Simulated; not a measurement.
# HfS2 (P-3m1): mode 8 A2u against volume, fitted and tested on a withheld row

System: HfS2 (P-3m1), 2 S and 1 Hf in the cell. From the study “Phonons of HfS2 (P-3m1) against volume”.

Method: DFT PBEsol+D3(BJ), scalar-relativistic, plane waves, PAW; PAW set soft_1. Settings shared by all rows: cutoff 420 eV. The gap on the mesh falls to 0.10 eV within the series; members under 0.15 eV ran without the field response. At volume ratio 0.9 and 0.92 the gap on the mesh is under 0.05 eV, where mesh and smearing no longer suit, so these members are left out. These are harmonic frequencies at zero temperature: anharmonic shifts, linewidths and thermal expansion are left out. Spin-orbit coupling is left out, which can matter for the heavy elements here. The PAW files were made for PBE; the program adapts parts of them to the functional of the run, but their partial waves stay those of PBE, an approximation that was not tested in this session.

Without the LO-TO term; each mode is tracked from rest by its pattern, and modes that stay within 0.3 cm⁻¹ of each other stand once; members with a gap under 0.05 eV are left out; shape and atoms are relaxed in each cell where symmetry leaves them free.

Computed values, one withheld:

| volume (Å³/atom) | mode 8 A2u (cm⁻¹) |
| --- | --- |
| 19.045 | 323.19 |
| 19.45 | 318.96 |
| 19.855 | 315.27 |
| 20.058 | ? |
| 20.26 | 312.12 |
| 20.666 | 309.48 |
| 21.071 | 307.35 |
| 21.476 | 305.76 |

**Question.** Fit the rows given and predict the mode 8 A2u at volume = 20.058 Å³/atom.

**Law.** A mode obeys ln ω = const − γ ln V where its Grüneisen parameter γ is constant; over this range γ drifts, so a cubic in u = ln(V/20.26) is fitted. In symbols, ln ω = c0 + c1 u + c2 u² + c3 u³, with mode 8 A2u in cm⁻¹.

**Fit.** Least squares on 7 rows gives c0 = 5.74338, c1 = -0.46411, c2 = 1.75685 and c3 = 2.5133.

| volume (Å³/atom) | ln ω | computed | fit | computed − fit |
| --- | --- | --- | --- | --- |
| 19.045 | 5.7782 | 323.19 | 323.179 | 0.011 |
| 19.45 | 5.7651 | 318.96 | 318.961 | -0.001 |
| 19.855 | 5.7534 | 315.27 | 315.276 | -0.006 |
| 20.26 | 5.7434 | 312.12 | 312.118 | 0.002 |
| 20.666 | 5.7349 | 309.48 | 309.477 | 0.003 |
| 21.071 | 5.7280 | 307.35 | 307.361 | -0.011 |
| 21.476 | 5.7228 | 305.76 | 305.758 | 0.002 |

At u = 0 the slope gives γ = −c1 = 0.464, and γ changes by −2 c2 = -3.51 per unit of ln V.

**Prediction.** At volume = 20.058 Å³/atom, the fit gives ln ω = 5.7482, so the law predicts 313.627 cm⁻¹. The computed value is 313.61 cm⁻¹, 0.017 below the prediction (under 0.1 % of it). The row lies between fitted rows, so this is an interpolation.

Wall times in the study that this comes from, which may hold more runs than are used here (PBEsol+D3(BJ), HfS2, 3 atoms, cutoff 420 eV), all on 4 threads of Intel Xeon Platinum 8375C at 2.90GHz (Ice Lake), shared host:

| run | k-mesh | runs | wall time |
| --- | --- | --- | --- |
| cell relaxation | 9×9×6 | 1 | 10 s |
| cell relaxation | 12×12×6 | 1 | 3.7 s |
| cell relaxation | 15×15×8 | 8 | 12 to 21 s each |
| DFPT phonons and Raman tensors | 15×15×8 | 1 | 10 min |
| DFPT phonons | 15×15×8 | 7 | 55 s to 2.6 min each |

[Hosts, paths, dates, database ids (printed as entryN), source tags and the programs' standing remarks are cut or masked in the printed files.]
